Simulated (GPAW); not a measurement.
An input for GPAW 26.7.0 (TlBr (Pm-3m)):

```python
import json
import numpy as np
from gpaw.mpi import world
from gpaw.response.g0w0 import G0W0

gw = G0W0('full.gpw',
    filename='gw',
    kpts=[0, 4],
    bands=(8, 12),
    ecut=175,
    nbands=331,
    integrate_gamma='WS',
    ppa=True)
gw.calculate()
res = {mode: {k: v for k, v in r.items() if k != 'sigma_eskwn'}
       for mode, r in gw.all_results.items()}

if world.rank == 0:
    with open('result.json', 'w') as f:
        json.dump(res, f, default=lambda x: x.tolist())
```

```sh
mpirun -n 4 gpaw python run.py
```

The stored states that it reads are on a 4×4×4 mesh. Symmetry: Pm-3m, No. 221, cubic system. The conventional cell has a = 3.980 Å, b = 3.980 Å, c = 3.980 Å, α = 90.00°, β = 90.00°, γ = 90.00°. Nearest to Tl lie 8 Br at 3.45 Å. Br has 8 Tl at 3.45 Å nearest. Farther neighbours and most contacts between anions are not listed.

Q: How long will it take on 4 MPI ranks of Intel Xeon Platinum 8375C at 2.90GHz (Ice Lake), shared host, and how much memory?

It took 3.1 min; on shared hardware allow 93 s to 6.2 min. Peak host memory was 1.4 GiB.

The screening grows as filled bands × empty bands × pairs of k points, times the square of the screening basis for the matrix.

[Paths, hosts, dates, memory and timing lines, banners, echoed tables and standing remarks are left out of the program output.]

[Logs are printed without paths, hosts, clocks, repeated set-up lines and the standing remarks that a program may print on its own settings, such as how far it seeks lower states.]

[Runs of the session that timed out or met a known fault of the program may be left out.]

[Hosts, paths, dates, database ids (printed as entryN), source tags and the programs' standing remarks are cut or masked in the printed files.]
